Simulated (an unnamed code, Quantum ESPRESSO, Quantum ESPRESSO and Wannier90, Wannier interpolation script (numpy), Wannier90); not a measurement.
## ZrRh: spin Hall conductivity from Wannier functions

Wanted: a Wannier model of ZrRh with spin–orbit coupling and its spin Hall conductivity.

Main program and level: Quantum ESPRESSO and Wannier90; PBE, plane waves, spinors with spin–orbit coupling; Wannier interpolation.

### 1. The structure

It takes space group Pm-3m (No. 221, cubic). Conventional cell: a = 3.255 Å, b = 3.255 Å, c = 3.255 Å, α = 90.00°, β = 90.00°, γ = 90.00°. Nearest to Zr lie 8 Rh at 2.82 Å. Nearest to Rh lie 8 Zr at 2.82 Å. Farther neighbours are not listed.

The cell is taken from the Crystallography Open Database. 

### 2. Self-consistent run

Without spin–orbit coupling the spin Hall conductivity of a non-magnetic crystal vanishes, so the run uses two-component states. It also sets the energy scale for the windows of the Wannier step.

The input, scf.in:

```
&control
  calculation = 'scf', prefix = 'w', outdir = './tmp', pseudo_dir = './pseudo'
/
&system
  ibrav = 0, nat = 2, ntyp = 2
  ecutwfc = 75
  occupations = 'smearing', smearing = 'fd', degauss = 0.003675
  nbnd = 55
  noncolin = .true., lspinorb = .true.
/
&electrons
  conv_thr = 1e-09, mixing_beta = 0.4, mixing_mode = 'plain', electron_maxstep = 100
/
CELL_PARAMETERS angstrom
 3.25500000 0.00000000 0.00000000
 0.00000000 3.25500000 0.00000000
 0.00000000 0.00000000 3.25500000
ATOMIC_SPECIES
 Zr 1.0 Zr.upf
 Rh 1.0 Rh.upf
ATOMIC_POSITIONS crystal
 Zr 0.50000000 0.50000000 0.50000000
 Rh 0.00000000 0.00000000 0.00000000
K_POINTS automatic
 7 7 7 0 0 0
```

Started as:

```sh
$ OMP_NUM_THREADS=1 mpirun -n 2 pw.x -nk 2 -in scf.in > scf.out
```

The log of the run:

```text
[excerpt: banner, timings and solver notes left out]
Program PWSCF v.7.5 starts
     bravais-lattice index     =            0
     lattice parameter (alat)  =       6.1511  a.u.
     unit-cell volume          =     232.7285 (a.u.)^3
     number of atoms/cell      =            2
     number of atomic types    =            2
     number of electrons       =        29.00
     number of Kohn-Sham states=           55
     kinetic-energy cutoff     =      75.0000  Ry
     charge density cutoff     =     300.0000  Ry
     scf convergence threshold =      1.0E-09
     mixing beta               =       0.4000
     number of iterations used =            8  plain     mixing
     Exchange-correlation= PBE
                           (   1   4   3   4   0   0   0)
     Non magnetic calculation with spin-orbit
     celldm(1)=   6.151059  celldm(2)=   0.000000  celldm(3)=   0.000000
     celldm(4)=   0.000000  celldm(5)=   0.000000  celldm(6)=   0.000000
     crystal axes: (cart. coord. in units of alat)
               a(1) = (   1.000000   0.000000   0.000000 )
               a(2) = (   0.000000   1.000000   0.000000 )
               a(3) = (   0.000000   0.000000   1.000000 )
     reciprocal axes: (cart. coord. in units 2 pi/alat)
               b(1) = (  1.000000  0.000000  0.000000 )
               b(2) = (  0.000000  1.000000  0.000000 )
               b(3) = (  0.000000  0.000000  1.000000 )
     PseudoPot. # 1 for Zr read from file:
     ./pseudo/Zr.upf
     Pseudo is Norm-conserving + core correction, Zval = 12.0
     Generated using ONCVPSP code by D. R. Hamann
     PseudoPot. # 2 for Rh read from file:
     ./pseudo/Rh.upf
     Pseudo is Norm-conserving + core correction, Zval = 17.0
     Generated using ONCVPSP code by D. R. Hamann
     atomic species   valence    mass     pseudopotential
     Zr               12.00     1.00000     Zr( 1.00)
     Rh               17.00     1.00000     Rh( 1.00)
     48 Sym. Ops., with inversion, found
   Cartesian axes
     site n.     atom                  positions (alat units)
         1        Zr     tau(   1) = (   0.5000000   0.5000000   0.5000000  )
         2        Rh     tau(   2) = (   0.0000000   0.0000000   0.0000000  )
     number of k points=    20  Fermi-Dirac smearing, width (Ry)=  0.0037
                       cart. coord. in units 2pi/alat
        k(    1) = (   0.0000000   0.0000000   0.0000000), wk =   0.0029155
        k(    2) = (   0.0000000   0.0000000   0.1428571), wk =   0.0174927
[... cut ...]
   -26.3359 -26.3359  -9.4240  -9.4240  -7.7490  -7.7490  -7.6352  -7.6352
    14.9711  14.9711  15.1818  15.1818  15.6670  15.6670  15.8413  15.8413
    16.2809  16.2809  17.2203  17.2203  19.0266  19.0266  19.4896  19.4896
    21.2708  21.2708  22.6808  22.6808  24.2628  24.2628  26.6631  26.6631
    28.2138  28.2138  30.6804  30.6804  30.8143  30.8143  32.2027  32.2027
    33.2576  33.2576  36.2188  36.2188  38.3626  38.3626  38.9920
          k = 0.2857 0.4286 0.4286 (  2551 PWs)   bands (ev):
   -59.6106 -59.6106 -30.2438 -30.2438 -30.0184 -30.0184 -26.3560 -26.3560
   -26.3412 -26.3412  -9.4596  -9.4596  -7.7929  -7.7929  -7.6767  -7.6767
    14.9940  14.9940  15.2128  15.2128  15.4703  15.4703  15.6962  15.6962
    17.2539  17.2539  17.4535  17.4535  18.7226  18.7226  18.9425  18.9425
    22.0431  22.0431  23.3764  23.3764  25.4771  25.4771  26.8429  26.8429
    26.9905  26.9905  29.4157  29.4157  31.0140  31.0140  31.8814  31.8814
    32.3310  32.3310  34.3765  34.3765  40.1224  40.1224  40.4272
          k = 0.4286 0.4286 0.4286 (  2527 PWs)   bands (ev):
   -59.6095 -59.6095 -30.2447 -30.2447 -30.0071 -30.0071 -26.3534 -26.3534
   -26.3532 -26.3532  -9.4978  -9.4978  -7.7853  -7.7853  -7.7832  -7.7832
    15.3460  15.3460  15.6217  15.6217  15.6558  15.6558  16.6565  16.6565
    16.7112  16.7112  16.8399  16.8399  18.3813  18.3813  18.4327  18.4327
    23.4703  23.4703  23.4809  23.4809  25.4537  25.4537  26.8704  26.8704
    28.4220  28.4220  28.5500  28.5500  30.7118  30.7118  31.3538  31.3538
    31.4885  31.4885  32.5577  32.5577  41.3691  41.3692  41.8612
     the Fermi energy is    19.0847 ev
!    total energy              =    -335.91059842 Ry
     estimated scf accuracy    <          2.9E-11 Ry
     smearing contrib. (-TS)   =      -0.00233472 Ry
     internal energy E=F+TS    =    -335.90826370 Ry
     The total energy is F=E-TS. E is the sum of the following terms:
     one-electron contribution =     -84.34560988 Ry
     hartree contribution      =      59.37199968 Ry
     xc contribution           =     -58.01238404 Ry
     ewald contribution        =    -252.92226945 Ry
     convergence has been achieved in  11 iterations
     XML data file, charge density, pseudopotentials, collected wavefunctions
     Called by init_run:
     Called by electrons:
     Called by c_bands:
     Called by *egterg:
     Called by h_psi:
                                        0.00s GPU  (     373 calls)
     General routines
     Parallel routines
=------------------------------------------------------------------------------=
   JOB DONE.
=------------------------------------------------------------------------------=
=------------------------------------------------------------------------------=
   JOB DONE.
=------------------------------------------------------------------------------=
```

Elapsed: 37 s, on 2 MPI ranks of Arm Neoverse V2, shared host; 74 s of CPU time.

Numbers from this step:

- Fermi energy: 19.08 eV

The run, held to time reversal, converged; its Fermi energy lies at 19.08 eV on this program's zero.

### 3. Reference path

A path that lies mostly off the mesh serves as the test of the interpolation.

The input, bands.in:

```
&control
  calculation = 'bands', prefix = 'w', outdir = './tmp', pseudo_dir = './pseudo', verbosity = 'low'
/
&system
  ibrav = 0, nat = 2, ntyp = 2
  ecutwfc = 75
  occupations = 'smearing', smearing = 'fd', degauss = 0.003675
  nbnd = 55
  noncolin = .true., lspinorb = .true.
/
&electrons
  conv_thr = 1e-09, mixing_beta = 0.4, mixing_mode = 'plain', electron_maxstep = 100, diago_full_acc = .true.
/
CELL_PARAMETERS angstrom
 3.25500000 0.00000000 0.00000000
 0.00000000 3.25500000 0.00000000
 0.00000000 0.00000000 3.25500000
ATOMIC_SPECIES
 Zr 1.0 Zr.upf
 Rh 1.0 Rh.upf
ATOMIC_POSITIONS crystal
 Zr 0.50000000 0.50000000 0.50000000
 Rh 0.00000000 0.00000000 0.00000000
K_POINTS crystal_b
6
 0.00000000 0.00000000 0.00000000 10
 0.00000000 0.50000000 0.00000000 10
 0.50000000 0.50000000 0.00000000 10
 0.00000000 0.00000000 0.00000000 10
 0.50000000 0.50000000 0.50000000 10
 0.00000000 0.50000000 0.00000000 10
```

Started as:

```sh
$ OMP_NUM_THREADS=1 mpirun -n 2 pw.x -nk 2 -in bands.in > bands.out
```

The log of the run:

```text
[excerpt: banner, timings and solver notes left out]
[banner, memory and clock lines left out]
     bravais-lattice index     =            0
     lattice parameter (alat)  =       6.1511  a.u.
     unit-cell volume          =     232.7285 (a.u.)^3
     number of atoms/cell      =            2
     number of atomic types    =            2
     number of electrons       =        29.00
     number of Kohn-Sham states=           55
     kinetic-energy cutoff     =      75.0000  Ry
     charge density cutoff     =     300.0000  Ry
     Exchange-correlation= PBE
[...]
-59.6149 -59.6149 -30.3037 -30.3037 -30.0089 -30.0089 -26.3308 -26.3308
   -26.3031 -26.3031  -9.3432  -9.3432  -7.7086  -7.7086  -7.3739  -7.3739
    15.0543  15.0543  15.2968  15.2968  15.4913  15.4913  16.4474  16.4474
    16.6235  16.6235  17.2067  17.2067  17.7838  17.7838  19.3017  19.3017
    19.8227  19.8227  19.9411  19.9411  22.2590  22.2590  24.4979  24.4979
    32.5511  32.5511  32.8751  32.8751  34.4176  34.4176  34.8289  34.8289
    35.0792  35.0792  36.2740  36.2740  36.7436  36.7436  39.3204
     XML data file, pseudopotentials, collected wavefunctions
                                        0.00s GPU  (     932 calls)
                                        0.00s GPU  (     932 calls)
```

It took 64 s on 2 MPI ranks; 2.1 min of CPU time.

### 4. States on the Wannier mesh

This interface needs every point of a uniform mesh, without symmetry, and many empty states for the outer window.

The input, nscf.in:

```
&control
  calculation = 'nscf', prefix = 'w', outdir = './tmp', pseudo_dir = './pseudo', verbosity = 'low'
/
&system
  ibrav = 0, nat = 2, ntyp = 2
  ecutwfc = 75
  occupations = 'smearing', smearing = 'fd', degauss = 0.003675
  nbnd = 90
  noncolin = .true., lspinorb = .true.
  nosym = .true., noinv = .true.
/
&electrons
  conv_thr = 1e-09, mixing_beta = 0.4, mixing_mode = 'plain', electron_maxstep = 100, diago_full_acc = .true.
/
CELL_PARAMETERS angstrom
 3.25500000 0.00000000 0.00000000
 0.00000000 3.25500000 0.00000000
 0.00000000 0.00000000 3.25500000
ATOMIC_SPECIES
 Zr 1.0 Zr.upf
 Rh 1.0 Rh.upf
ATOMIC_POSITIONS crystal
 Zr 0.50000000 0.50000000 0.50000000
 Rh 0.00000000 0.00000000 0.00000000
K_POINTS crystal
64
 0.0000000000 0.0000000000 0.0000000000 0.01562500
 0.0000000000 0.0000000000 0.2500000000 0.01562500
 0.0000000000 0.0000000000 0.5000000000 0.01562500
 ... (the rest of the uniform mesh)
```

Started as:

```sh
$ OMP_NUM_THREADS=1 mpirun -n 2 pw.x -nk 2 -in nscf.in > nscf.out
```

The log of the run:

```text
[excerpt: banner, timings and solver notes left out]
[banner, memory and clock lines left out]
     bravais-lattice index     =            0
     lattice parameter (alat)  =       6.1511  a.u.
     unit-cell volume          =     232.7285 (a.u.)^3
     number of atoms/cell      =            2
     number of atomic types    =            2
     number of electrons       =        29.00
     number of Kohn-Sham states=           90
     kinetic-energy cutoff     =      75.0000  Ry
     charge density cutoff     =     300.0000  Ry
[...]
39.6974  39.6974  45.2649  45.2649  45.3009  45.3009  45.3562  45.3562
    46.7946  46.7946  46.9706  46.9706  47.1566  47.1566  47.8681  47.8681
    51.0461  51.0461  51.0542  51.0542  55.5182  55.5182  55.6081  55.6081
    55.8609  55.8609  58.8827  58.8827  58.9827  58.9827  60.1975  60.1975
    60.3595  60.3595
     the Fermi energy is    18.7492 ev
     (compare with:    19.0847 eV, computed in scf)
     XML data file, pseudopotentials, collected wavefunctions
                                        0.00s GPU  (    1161 calls)
                                        0.00s GPU  (    1161 calls)
```

It took 2.7 min on 2 MPI ranks.

### 5. The interface to Wannier90

Overlaps between neighbouring points give spreads and the position operator; the spin matrices serve the spin current.

The input, pw2wan.in:

```
&inputpp
  outdir = './tmp', prefix = 'w', seedname = 'w'
  write_mmn = .true., write_amn = .true., write_spn = .true., spn_formatted = .true.
/
```

Started as:

```sh
$ OMP_NUM_THREADS=1 mpirun -n 2 pw2wannier90.x -in pw2wan.in > pw2wannier90.out
```

The log of the run:

```text
[excerpt: banner, timings and solver notes left out]
[banner, memory and clock lines left out]
     Reading nscf_save data
     ./tmp/w.save/
     IMPORTANT: XC functional enforced from input :
     Exchange-correlation= PBE
                           (   1   4   3   4   0   0   0)
     Any further DFT definition will be discarded
     Please, verify this is what you really want
     Reading collected, re-writing distributed wavefunctions
      Spin CASE ( non-collinear )
  Wannier mode is: standalone
  -----------------
  *** Reading nnkp
  -----------------
[...]
0.500000    0.500000    0.500000  1  1  1    1.000000
[... cut ...]
  *** Compute  A projections
  Number of local k points =       64
  AMN calculated
  ---------------
  *** Compute  M
  ---------------
  Number of local k points =       64
  MMN calculated
  ------------------
  *** Compute  Spin
  ------------------
  Number of local k points =       64
  SPIN calculated
  *** Orbital terms are not computed
  *** SHC terms are not computed
  ----------------
  *** Write bands
  ----------------
  *** Plot info is not printed
  *** Parity info is not printed
  ------------
  *** Stop pp
  ------------
     Internal routines:
     Internal routines:
```

It took 37 s on 2 MPI ranks; 74 s of CPU time.

### 6. Wannier90

The subspace is chosen for smoothness across the zone with the frozen states kept; with no localisation steps the functions are the projections of the trial orbitals on that subspace.

The input, w.win:

```
num_wann = 36
num_bands = 74
exclude_bands = 1-16
dis_win_max = 57.57
dis_froz_max = 22.08
dis_num_iter = 40
dis_conv_tol = 1e-7
dis_mix_ratio = 0.8
num_iter = 0
conv_tol = 1e-6
conv_window = 4
num_print_cycles = 50
guiding_centres = true
spinors = true
spn_formatted = true
write_u_matrices = true
begin projections
f=0.500000,0.500000,0.500000:s;p;d
f=0.000000,0.000000,0.000000:s;p;d
end projections
begin unit_cell_cart
ang
 3.25500000 0.00000000 0.00000000
 0.00000000 3.25500000 0.00000000
 0.00000000 0.00000000 3.25500000
end unit_cell_cart
begin atoms_frac
Zr 0.50000000 0.50000000 0.50000000
Rh 0.00000000 0.00000000 0.00000000
end atoms_frac
mp_grid = 4 4 4
begin kpoints
 0.0000000000 0.0000000000 0.0000000000
 0.0000000000 0.0000000000 0.2500000000
 0.0000000000 0.0000000000 0.5000000000
 ... (the rest of the uniform mesh)
end kpoints
```

Started as:

```sh
$ OMP_NUM_THREADS=1 mpirun -n 2 wannier90.x w > wannier90.out
```

The log of the run:

```text
[excerpt: banners, tables of k-points and intermediate centres left out]
                                    SYSTEM
                                    ------
                              Lattice Vectors (Ang)
                    a_1     3.255000   0.000000   0.000000
                    a_2     0.000000   3.255000   0.000000
                    a_3     0.000000   0.000000   3.255000
                   Unit Cell Volume:      34.48681  (Ang^3)
                        Reciprocal-Space Vectors (Ang^-1)
                    b_1     1.930318   0.000000   0.000000
                    b_2     0.000000   1.930318   0.000000
                    b_3     0.000000   0.000000   1.930318
 *----------------------------------------------------------------------------*
 |   Site       Fractional Coordinate          Cartesian Coordinate (Ang)     |
 +----------------------------------------------------------------------------+
 | zr   1   0.50000   0.50000   0.50000   |    1.62750   1.62750   1.62750    |
 | rh   1   0.00000   0.00000   0.00000   |    0.00000   0.00000   0.00000    |
 *----------------------------------------------------------------------------*
                                ------------
                                K-POINT GRID
[... cut ...]
  WF centre and spread   18  (  1.627500,  1.627500,  1.627500 )     1.10620024
  WF centre and spread   19  (  0.000000,  0.000000, -0.000000 )     1.97890274
  WF centre and spread   20  ( -0.000000,  0.000000,  0.000000 )     1.97890274
  WF centre and spread   21  ( -0.000000,  0.000000,  0.000000 )     2.00457575
  WF centre and spread   22  ( -0.000000,  0.000000, -0.000000 )     2.00457575
  WF centre and spread   23  ( -0.000000,  0.000000, -0.000000 )     2.00457630
  WF centre and spread   24  (  0.000000,  0.000000, -0.000000 )     2.00457630
  WF centre and spread   25  (  0.000000, -0.000000, -0.000000 )     2.00457630
  WF centre and spread   26  ( -0.000000,  0.000000,  0.000000 )     2.00457630
  WF centre and spread   27  ( -0.000000,  0.000000, -0.000000 )     0.81113248
  WF centre and spread   28  ( -0.000000, -0.000000,  0.000000 )     0.81113248
  WF centre and spread   29  ( -0.000000,  0.000000, -0.000000 )     0.78796817
  WF centre and spread   30  ( -0.000000,  0.000000,  0.000000 )     0.78796817
  WF centre and spread   31  ( -0.000000,  0.000000,  0.000000 )     0.78796817
  WF centre and spread   32  ( -0.000000,  0.000000, -0.000000 )     0.78796817
  WF centre and spread   33  ( -0.000000, -0.000000, -0.000000 )     0.81113251
  WF centre and spread   34  (  0.000000, -0.000000,  0.000000 )     0.81113251
  WF centre and spread   35  ( -0.000000, -0.000000, -0.000000 )     0.78796820
  WF centre and spread   36  ( -0.000000,  0.000000,  0.000000 )     0.78796820
  Sum of centres and spreads ( 29.295000, 29.295000, 29.295000 )    55.65761899
         Spreads (Ang^2)       Omega I      =    32.861201982
        ================       Omega D      =     0.000213932
                               Omega OD     =    22.796203080
    Final Spread (Ang^2)       Omega Total  =    55.657618995
 Writing checkpoint file w.chk... done
 *---------------------------------------------------------------------------*
 |                               PLOTTING                                    |
 *---------------------------------------------------------------------------*
 *===========================================================================*
 *===========================================================================*
 All done: wannier90 exiting
```

Wannier90's subspace iteration was stopped at its cap, which is common practice; the check of the interpolation is the first test of the model.

Numbers from this step:

```
gauge-invariant spread : 32.86 Å²
diagonal spread        : 2.14e-4 Å²
off-diagonal spread    : 22.80 Å²
total spread           : 55.66 Å²
```

(Continued in part 2 of 2.)

[Logs and program files are shortened in this print: banners, set-up blocks, solver, clock and traceback lines can be left out without a mark of their own.]

[Logs are printed without paths, hosts, clocks, repeated set-up lines and the standing remarks that a program may print on its own settings, such as how far it seeks lower states.]

[Hosts, paths, dates, database ids (printed as entryN), source tags and the programs' standing remarks are cut or masked in the printed files.]

[Where a cell is said to come from a database of computed structures, the database is the Materials Project.]

[Lattice constants of own cells that a recipe calls measured were typed without a cited source.]
